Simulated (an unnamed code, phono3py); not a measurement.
## CaF2 (Fluorite, Fm-3m): solver, mesh and scattering choices in phono3py

Aim: with force constants in hand, see how mesh, solver, isotopes and boundaries change the conductivity of CaF2 (Fluorite).

Experimental results on record:
- thermal conductivity 9.76 W/m/K near room temperature (given in “Predicting the lattice thermal conductivity of solids by solving the Boltzmann transport equation: AFLOW - AAPL an automated, accurate and efficient framework”, 2017, arXiv:1611.05481)

Method: DFT LDA, scalar-relativistic, plane waves, PAW; phono3py on the unnamed code's force constants, in phono3py 4.10.0.

## 1. The structure

The structure is cubic, space group Fm-3m (No. 225). The conventional cell has a = 5.326 Å, b = 5.326 Å, c = 5.326 Å, α = 90.00°, β = 90.00°, γ = 90.00°. Nearest to Ca lie 8 F at 2.31 Å. F has 4 Ca at 2.31 Å nearest. Farther neighbours and most contacts between anions are not listed.

## 2. Relaxation-time solution

The base run: each mode relaxes on its own with natural isotopes, and rates are split into normal and umklapp parts.

The input, phono3py.yaml:

```yaml
phono3py:
  version: "4.10.0"
  frequency_unit_conversion_factor: 15.633302
  symmetry_tolerance: 1.00000e-05

physical_unit:
  atomic_mass: "AMU"
  length: "angstrom"

space_group:
  type: "Fm-3m"
  number: 225
  Hall_symbol: "-F 4 2 3"

primitive_matrix:
- [  1.000000000000000,  0.000000000000000,  0.000000000000000 ]
- [  0.000000000000000,  1.000000000000000,  0.000000000000000 ]
- [  0.000000000000000,  0.000000000000000,  1.000000000000000 ]

supercell_matrix:
- [   3,   0,   0 ]
- [   0,   3,   0 ]
- [   0,   0,   3 ]

# [primitive_cell block left out]
unit_cell:
  lattice:
  - [     0.000000000000000,     2.662982347800000,     2.662982347800000 ] # a
  - [     2.662982347800000,     0.000000000000000,     2.662982347800000 ] # b
  - [     2.662982347800000,     2.662982347800000,     0.000000000000000 ] # c
  points:
  - symbol: Ca # 1
    coordinates: [  0.000000000000000,  0.000000000000000,  0.000000000000000 ]
    mass: 40.078000
    reduced_to: 1
  - symbol: F # 2
    coordinates: [  0.250000000000000,  0.250000000000000,  0.250000000000000 ]
    mass: 18.998403
    reduced_to: 2
  - symbol: F # 3
    coordinates: [  0.750000000000000,  0.750000000000000,  0.750000000000000 ]
    mass: 18.998403
    reduced_to: 3

# [supercell block left out]
phonon_supercell_matrix:
- [   6,   0,   0 ]
- [   0,   6,   0 ]
- [   0,   0,   6 ]

# [phonon_primitive_cell block left out]
# [phonon_supercell block left out]
nac:
  born_effective_charge:
  - # 1 (Ca)
    - [  2.380646488615054,  0.000000000000000,  0.000000000000000 ]
    - [  0.000000000000000,  2.380646488615054,  0.000000000000000 ]
    - [  0.000000000000000,  0.000000000000000,  2.380646488615054 ]
  - # 2 (F)
    - [ -1.190323244307527,  0.000000000000000,  0.000000000000000 ]
    - [  0.000000000000000, -1.190323244307527,  0.000000000000000 ]
    - [  0.000000000000000,  0.000000000000000, -1.190323244307527 ]
  - # 3 (F)
    - [ -1.190323244307527,  0.000000000000000,  0.000000000000000 ]
    - [  0.000000000000000, -1.190323244307527,  0.000000000000000 ]
    - [  0.000000000000000,  0.000000000000000, -1.190323244307527 ]
  dielectric_constant:
    - [  2.369497938659222,  0.000000000000000,  0.000000000000000 ]
    - [  0.000000000000000,  2.369497938659222,  0.000000000000000 ]
    - [  0.000000000000000,  0.000000000000000,  2.369497938659222 ]
  unit_conversion_factor: 14.399645
```

Launch:

```bash
> phono3py phono3py.yaml --mesh 21 21 21 --br --isotope --nu --ts 100 150 200 300 400 500 600 800
```

What it wrote:

```text
Rust backend (phonors) using rayon (16 threads).
Running in phono3py.load mode.
Spglib version 2.8.0
----------------------------- General settings -----------------------------
Run mode: conductivity-RTA
HDF5 data compression filter: gzip
Crystal structure was read from "phono3py.yaml".
Supercell (dim): [3 3 3]
Phonon supercell (dim-fc2): [6 6 6]
Primitive matrix:
  [1. 0. 0.]
  [0. 1. 0.]
  [0. 0. 1.]
Spacegroup: Fm-3m (225)
Use -v option to watch primitive cell, unit cell, and supercell structures.
NAC parameters were read from "phono3py.yaml".
fc3 was read from "fc3.hdf5".
fc2 was read from "fc2.hdf5".
----------------------------- Force constants ------------------------------
Max drift of fc3: -0.00000000 (xzx) -0.00000000 (xzx) -0.00000000 (xxz)
Max drift of fc2: -0.00000000 (zz) -0.00000000 (zz)
--------------------------- Calculation settings ---------------------------
Non-analytical term correction (NAC): True
NAC unit conversion factor:  14.39964
BZ integration: Tetrahedron-method
Temperature:  100.0  150.0  200.0  300.0  400.0 ... 800.0
Cutoff frequency: 0.01
Mesh sampling: [ 21 21 21 ]
Generating grid system ... [ 21 21 21 ]
fc3-r2q-transformation over three atoms: True
--------------------------- Phonon calculations ----------------------------
Use NAC by Gonze et al. (no real space sum in current implementation)
  PRB 50, 13035(R) (1994), PRB 55, 10355 (1997)
  G-cutoff distance: 1.24, Number of G-points: 307, Lambda: 0.20
Running harmonic phonon calculations...
-------------------- Lattice thermal conductivity (RTA) --------------------
Running heat capacity calculations...
Running velocity calculations...
Running isotope scattering calculations with tetrahedron method...
======================= Grid point 0 (1/286) =======================
q-point: ( 0.00  0.00  0.00)
Boundary mean free path (millimeter): 1000.000
Mass variance parameters: 2.98e-04 0.00e+00 0.00e+00
Number of triplets: 286
Frequency     group velocity (x, y, z)     |gv|
  -0.000   (   0.000    0.000    0.000)    0.000
   0.000   (   0.000    0.000    0.000)    0.000
   0.000   (   0.000    0.000    0.000)    0.000
   8.321   (   0.000    0.000    0.000)    0.000
   8.321   (   0.000    0.000    0.000)    0.000
   8.321   (   0.000    0.000    0.000)    0.000
  10.162   (   0.000    0.000    0.000)    0.000
  10.162   (   0.000    0.000    0.000)    0.000
  10.162   (   0.000    0.000    0.000)    0.000
======================= Grid point 1 (2/286) =======================
q-point: ( 0.05  0.00  0.00)
Boundary mean free path (millimeter): 1000.000
Mass variance parameters: 2.98e-04 0.00e+00 0.00e+00
Number of triplets: 891
Frequency     group velocity (x, y, z)     |gv|
   0.619   ( -22.942   22.942   22.942)   39.737
   0.619   ( -22.942   22.942   22.942)   39.737
   1.033   ( -38.431   38.431   38.431)   66.564
   8.323   (  -0.173    0.173    0.173)    0.300
   8.323   (  -0.173    0.173    0.173)    0.300
  10.147   (   1.143   -1.143   -1.143)    1.979
  10.148   (   1.049   -1.049   -1.049)    1.817
[...]
[283 grid points left out]
======================= Grid point 2458 (286/286) =======================
q-point: ( 0.71  0.48  0.24)
Boundary mean free path (millimeter): 1000.000
Mass variance parameters: 2.98e-04 0.00e+00 0.00e+00
Number of triplets: 2431
Frequency     group velocity (x, y, z)     |gv|
[...]
5.620   (  -0.000   -0.729   -2.192)    2.310
   6.127   (   0.000    0.374    8.670)    8.678
   7.792   (  -0.000   26.337   -0.117)   26.338
   8.019   (   0.000  -13.683   -7.676)   15.689
   8.749   (   0.000   17.315    1.135)   17.352
   8.956   (  -0.000  -27.356    1.003)   27.374
  10.930   (  -0.000    1.725    1.767)    2.470
  11.689   (   0.000   -2.212   -0.310)    2.233
=================== End of collection of collisions ===================
----------- Thermal conductivity (W/m-k) with tetrahedron method -----------
#  T(K)        xx         yy         zz         yz         xz         xy
  100.0      55.243     55.243     55.243      0.000     -0.000     -0.000
  150.0      30.799     30.799     30.799      0.000     -0.000     -0.000
  200.0      22.098     22.098     22.098      0.000     -0.000     -0.000
  300.0      14.439     14.439     14.439      0.000     -0.000     -0.000
  400.0      10.791     10.791     10.791      0.000     -0.000     -0.000
  500.0       8.627      8.627      8.627      0.000     -0.000     -0.000
  600.0       7.189      7.189      7.189      0.000     -0.000     -0.000
  800.0       5.394      5.394      5.394      0.000     -0.000     -0.000

Thermal conductivity related properties were written into
"kappa-m212121.hdf5".
Summary of calculation was written in "phono3py.yaml".
```

Elapsed: 2.6 min, on 16 threads of Arm Neoverse N1, shared host; peak memory 0.43 GiB; 38 min of CPU time.

Numbers from this step:

```
κ at 300 K                                       : 14.44 W/m/K
κ xx, yy, zz at 300 K                            : 14.44, 14.44, 14.44 W/m/K
normal share of three-phonon scattering at 300 K : 0.501
```

W/m/K. Kappa, by row:

```csv
T (K),xx,yy,zz,yz,xz,xy
100,55.24,55.24,55.24,0,0,0
150,30.8,30.8,30.8,0,0,0
200,22.1,22.1,22.1,0,0,0
300,14.44,14.44,14.44,0,0,0
400,10.79,10.79,10.79,0,0,0
500,8.627,8.627,8.627,0,0,0
600,7.189,7.189,7.189,0,0,0
800,5.394,5.394,5.394,0,0,0
```

The lattice thermal conductivity, xx by temperature:

```csv
temperature (K),"lattice thermal conductivity, xx (W/m/K)"
100,55.2
150,30.8
200,22.1
300,14.4
400,10.8
500,8.63
600,7.19
800,5.39
```

The mean scattering rate at 300 K by frequency:

```csv
frequency (THz),normal (1/ps),umklapp (1/ps)
0.30,0.0234,0.00226
0.91,0.0343,0.0052
1.52,0.0671,0.0185
2.12,0.111,0.0533
2.73,0.152,0.0865
3.34,0.196,0.149
3.95,0.227,0.211
4.55,0.233,0.269
5.16,0.319,0.505
5.77,0.243,0.394
6.37,0.285,0.405
6.98,0.279,0.276
7.59,0.279,0.233
8.20,0.296,0.161
8.80,0.304,0.279
9.41,0.369,0.396
10.02,0.452,0.447
10.62,0.375,0.796
11.23,0.524,0.923
11.84,0.684,1.25
12.45,1.29,1.84
13.05,2.53,2.27
13.66,3.36,2.16
14.27,3.71,1.49
```

The base value at 300 K is 14.4 W/(m K).

The lattice thermal conductivity, xx is 14.4 W/m/K at 300 K, going as T^-1.0 above 200 K.

## 3. Two programs, one set of constants

This step: DFT LDA, scalar-relativistic, plane waves, PAW (unnamed code).

The unnamed code's figure includes its coherence part. Comparison, by row:

```csv
T (K),unnamed-code RTA (W/m/K),phono3py RTA (W/m/K),difference (%)
100,55.75,55.24,-0.91
150,31.24,30.8,-1.41
200,22.57,22.1,-2.08
300,14.95,14.44,-3.41
400,11.33,10.79,-4.77
500,9.177,8.627,-5.99
600,7.75,7.189,-7.24
800,5.973,5.394,-9.69
```

## 4. Without isotopes, third order supercell 3×3×3, supercell 6×6×6

Leaving out the isotope term shows how much the natural mass disorder scatters.

This step: DFT LDA, scalar-relativistic, plane waves, PAW; phono3py on the unnamed code's force constants (phono3py 4.10.0).

phono3py.yaml is that of step 2.

Launch:

```bash
> phono3py phono3py.yaml --mesh 21 21 21 --br --ts 100 150 200 300 400 500 600 800
```

What it wrote:

```text
[banner, memory and clock lines left out]
Rust backend (phonors) using rayon (16 threads).
Running in phono3py.load mode.
Spglib version 2.8.0
----------------------------- General settings -----------------------------
Run mode: conductivity-RTA
HDF5 data compression filter: gzip
Crystal structure was read from "phono3py.yaml".
Supercell (dim): [3 3 3]
Phonon supercell (dim-fc2): [6 6 6]
Primitive matrix:
  [1. 0. 0.]
  [0. 1. 0.]
  [0. 0. 1.]
Spacegroup: Fm-3m (225)
Use -v option to watch primitive cell, unit cell, and supercell structures.
NAC parameters were read from "phono3py.yaml".
fc3 was read from "fc3.hdf5".
fc2 was read from "fc2.hdf5".
----------------------------- Force constants ------------------------------
Max drift of fc3: -0.00000000 (xzx) -0.00000000 (xzx) -0.00000000 (xxz)
Max drift of fc2: -0.00000000 (zz) -0.00000000 (zz)
--------------------------- Calculation settings ---------------------------
Non-analytical term correction (NAC): True
NAC unit conversion factor:  14.39964
BZ integration: Tetrahedron-method
Temperature:  100.0  150.0  200.0  300.0  400.0 ... 800.0
Cutoff frequency: 0.01
Mesh sampling: [ 21 21 21 ]
Generating grid system ... [ 21 21 21 ]
fc3-r2q-transformation over three atoms: True
--------------------------- Phonon calculations ----------------------------
  PRB 50, 13035(R) (1994), PRB 55, 10355 (1997)
  G-cutoff distance: 1.24, Number of G-points: 307, Lambda: 0.20
Running harmonic phonon calculations...
-------------------- Lattice thermal conductivity (RTA) --------------------
Running heat capacity calculations...
Running velocity calculations...
======================= Grid point 0 (1/286) =======================
q-point: ( 0.00  0.00  0.00)
Boundary mean free path (millimeter): 1000.000
Number of triplets: 286
Frequency     group velocity (x, y, z)     |gv|
  -0.000   (   0.000    0.000    0.000)    0.000
   0.000   (   0.000    0.000    0.000)    0.000
   0.000   (   0.000    0.000    0.000)    0.000
   8.321   (   0.000    0.000    0.000)    0.000
   8.321   (   0.000    0.000    0.000)    0.000
   8.321   (   0.000    0.000    0.000)    0.000
  10.162   (   0.000    0.000    0.000)    0.000
  10.162   (   0.000    0.000    0.000)    0.000
  10.162   (   0.000    0.000    0.000)    0.000
======================= Grid point 1 (2/286) =======================
q-point: ( 0.05  0.00  0.00)
Boundary mean free path (millimeter): 1000.000
Number of triplets: 891
Frequency     group velocity (x, y, z)     |gv|
   0.619   ( -22.942   22.942   22.942)   39.737
   0.619   ( -22.942   22.942   22.942)   39.737
   1.033   ( -38.431   38.431   38.431)   66.564
   8.323   (  -0.173    0.173    0.173)    0.300
   8.323   (  -0.173    0.173    0.173)    0.300
  10.147   (   1.143   -1.143   -1.143)    1.979
  10.148   (   1.049   -1.049   -1.049)    1.817
[...]
[283 grid points left out]
======================= Grid point 2458 (286/286) =======================
q-point: ( 0.71  0.48  0.24)
Boundary mean free path (millimeter): 1000.000
Number of triplets: 2431
Frequency     group velocity (x, y, z)     |gv|
[...]
5.620   (  -0.000   -0.729   -2.192)    2.310
   6.127   (   0.000    0.374    8.670)    8.678
   7.792   (  -0.000   26.337   -0.117)   26.338
   8.019   (   0.000  -13.683   -7.676)   15.689
   8.749   (   0.000   17.315    1.135)   17.352
   8.956   (  -0.000  -27.356    1.003)   27.374
  10.930   (  -0.000    1.725    1.767)    2.470
  11.689   (   0.000   -2.212   -0.310)    2.233
=================== End of collection of collisions ===================
----------- Thermal conductivity (W/m-k) with tetrahedron method -----------
#  T(K)        xx         yy         zz         yz         xz         xy
  100.0      57.311     57.311     57.311      0.000     -0.000     -0.000
  150.0      31.521     31.521     31.521      0.000     -0.000     -0.000
  200.0      22.486     22.486     22.486      0.000     -0.000     -0.000
  300.0      14.610     14.610     14.610      0.000     -0.000     -0.000
  400.0      10.887     10.887     10.887      0.000     -0.000     -0.000
  500.0       8.688      8.688      8.688      0.000     -0.000     -0.000
  600.0       7.232      7.232      7.232      0.000     -0.000     -0.000
  800.0       5.418      5.418      5.418      0.000     -0.000     -0.000

Thermal conductivity related properties were written into
"kappa-m212121.hdf5".
Summary of calculation was written in "phono3py.yaml".
```

Wall time 2.4 min (16 threads); peak memory 0.43 GiB.

Numbers from this step:

```
κ at 300 K            : 14.61 W/m/K
κ xx, yy, zz at 300 K : 14.61, 14.61, 14.61 W/m/K
```

W/m/K. Kappa, by row:

| T (K) | xx | yy | zz | yz | xz | xy |
| --- | --- | --- | --- | --- | --- | --- |
| 100 | 57.31 | 57.31 | 57.31 | 0 | 0 | 0 |
| 150 | 31.52 | 31.52 | 31.52 | 0 | 0 | 0 |
| 200 | 22.49 | 22.49 | 22.49 | 0 | 0 | 0 |
| 300 | 14.61 | 14.61 | 14.61 | 0 | 0 | 0 |
| 400 | 10.89 | 10.89 | 10.89 | 0 | 0 | 0 |
| 500 | 8.688 | 8.688 | 8.688 | 0 | 0 | 0 |
| 600 | 7.232 | 7.232 | 7.232 | 0 | 0 | 0 |
| 800 | 5.418 | 5.418 | 5.418 | 0 | 0 | 0 |

κ at 300 K goes from 14.4 in the base run to 14.6 W/(m K).

## 5. Another q-mesh, third order supercell 3×3×3, supercell 6×6×6

The q-mesh of the transport sums changes, with the same scattering terms.

phono3py.yaml is that of step 4.

Launch:

```bash
> phono3py phono3py.yaml --mesh 5 5 5 --br --isotope --ts 100 300 600
```

What it wrote:

```text
[banner, memory and clock lines left out]
Rust backend (phonors) using rayon (16 threads).
Running in phono3py.load mode.
Spglib version 2.8.0
----------------------------- General settings -----------------------------
Run mode: conductivity-RTA
HDF5 data compression filter: gzip
Crystal structure was read from "phono3py.yaml".
Supercell (dim): [3 3 3]
Phonon supercell (dim-fc2): [6 6 6]
Primitive matrix:
  [1. 0. 0.]
  [0. 1. 0.]
  [0. 0. 1.]
Spacegroup: Fm-3m (225)
Use -v option to watch primitive cell, unit cell, and supercell structures.
NAC parameters were read from "phono3py.yaml".
fc3 was read from "fc3.hdf5".
fc2 was read from "fc2.hdf5".
----------------------------- Force constants ------------------------------
Max drift of fc3: -0.00000000 (xzx) -0.00000000 (xzx) -0.00000000 (xxz)
Max drift of fc2: -0.00000000 (zz) -0.00000000 (zz)
--------------------------- Calculation settings ---------------------------
Non-analytical term correction (NAC): True
NAC unit conversion factor:  14.39964
BZ integration: Tetrahedron-method
Temperature:  100.0  300.0  600.0
Cutoff frequency: 0.01
Mesh sampling: [ 5 5 5 ]
Generating grid system ... [ 5 5 5 ]
fc3-r2q-transformation over three atoms: True
--------------------------- Phonon calculations ----------------------------
  PRB 50, 13035(R) (1994), PRB 55, 10355 (1997)
  G-cutoff distance: 1.24, Number of G-points: 307, Lambda: 0.20
Running harmonic phonon calculations...
-------------------- Lattice thermal conductivity (RTA) --------------------
Running heat capacity calculations...
Running velocity calculations...
Running isotope scattering calculations with tetrahedron method...
======================= Grid point 0 (1/10) =======================
q-point: ( 0.00  0.00  0.00)
Boundary mean free path (millimeter): 1000.000
Mass variance parameters: 2.98e-04 0.00e+00 0.00e+00
Number of triplets: 10
Frequency     group velocity (x, y, z)     |gv|
  -0.000   (   0.000    0.000    0.000)    0.000
   0.000   (   0.000    0.000    0.000)    0.000
   0.000   (   0.000    0.000    0.000)    0.000
   8.321   (   0.000    0.000    0.000)    0.000
   8.321   (   0.000    0.000    0.000)    0.000
   8.321   (   0.000    0.000    0.000)    0.000
  10.162   (   0.000    0.000    0.000)    0.000
  10.162   (   0.000    0.000    0.000)    0.000
  10.162   (   0.000    0.000    0.000)    0.000
======================= Grid point 1 (2/10) =======================
q-point: ( 0.20  0.00  0.00)
Boundary mean free path (millimeter): 1000.000
Mass variance parameters: 2.98e-04 0.00e+00 0.00e+00
Number of triplets: 19
Frequency     group velocity (x, y, z)     |gv|
   2.479   ( -19.731   19.731   19.731)   34.175
   2.479   ( -19.731   19.731   19.731)   34.175
   4.249   ( -35.960   35.960   35.960)   62.284
   8.388   (  -1.310    1.310    1.310)    2.268
   8.388   (  -1.310    1.310    1.310)    2.268
   9.860   (   4.867   -4.867   -4.867)    8.430
   9.900   (   4.508   -4.508   -4.508)    7.808
[...]
[7 grid points left out]
======================= Grid point 40 (10/10) =======================
q-point: ( 0.60  0.40  0.20)
Boundary mean free path (millimeter): 1000.000
Mass variance parameters: 2.98e-04 0.00e+00 0.00e+00
Number of triplets: 39
Frequency     group velocity (x, y, z)     |gv|
[...]
5.608   (   0.000    3.971   22.693)   23.038
   6.008   (  -0.000    8.359  -34.514)   35.511
   7.495   (  -0.000   20.619   -5.440)   21.324
   8.297   (   0.000   33.000  -13.880)   35.800
   8.541   (   0.000  -15.113   11.251)   18.841
   9.311   (  -0.000  -28.725    2.682)   28.850
  10.775   (  -0.000    4.130    5.149)    6.600
  11.881   (   0.000  -13.493   -7.033)   15.216
=================== End of collection of collisions ===================
----------- Thermal conductivity (W/m-k) with tetrahedron method -----------
#  T(K)        xx         yy         zz         yz         xz         xy
  100.0      36.664     36.664     36.664      0.000     -0.000     -0.000
  300.0      11.070     11.070     11.070      0.000     -0.000     -0.000
  600.0       5.571      5.571      5.571      0.000     -0.000     -0.000

Thermal conductivity related properties were written into
"kappa-m555.hdf5".
Summary of calculation was written in "phono3py.yaml".
```

Elapsed: 7.3 s, on 16 threads; peak memory 0.43 GiB.

Numbers from this step:

| Quantity | Value |
| --- | --- |
| κ at 300 K | 11.07 W/m/K |
| κ xx, yy, zz at 300 K | 11.07, 11.07, 11.07 W/m/K |

W/m/K. Kappa, by row:

| T (K) | xx | yy | zz | yz | xz | xy |
| --- | --- | --- | --- | --- | --- | --- |
| 100 | 36.66 | 36.66 | 36.66 | 0 | 0 | 0 |
| 300 | 11.07 | 11.07 | 11.07 | 0 | 0 | 0 |
| 600 | 5.571 | 5.571 | 5.571 | 0 | 0 | 0 |

This mesh is too coarse for the transport sums: κ at 300 K comes out at 11.1 against 14.4 W/(m K) in the base run.

(Part 1 of 5 ends here.)

[Logs are printed without paths, hosts, clocks, repeated set-up lines and the standing remarks that a program may print on its own settings, such as how far it seeks lower states.]

[Hosts, paths, dates, database ids (printed as entryN), source tags and the programs' standing remarks are cut or masked in the printed files.]

[A step with changed settings may run another functional than the one named; its input shows which.]
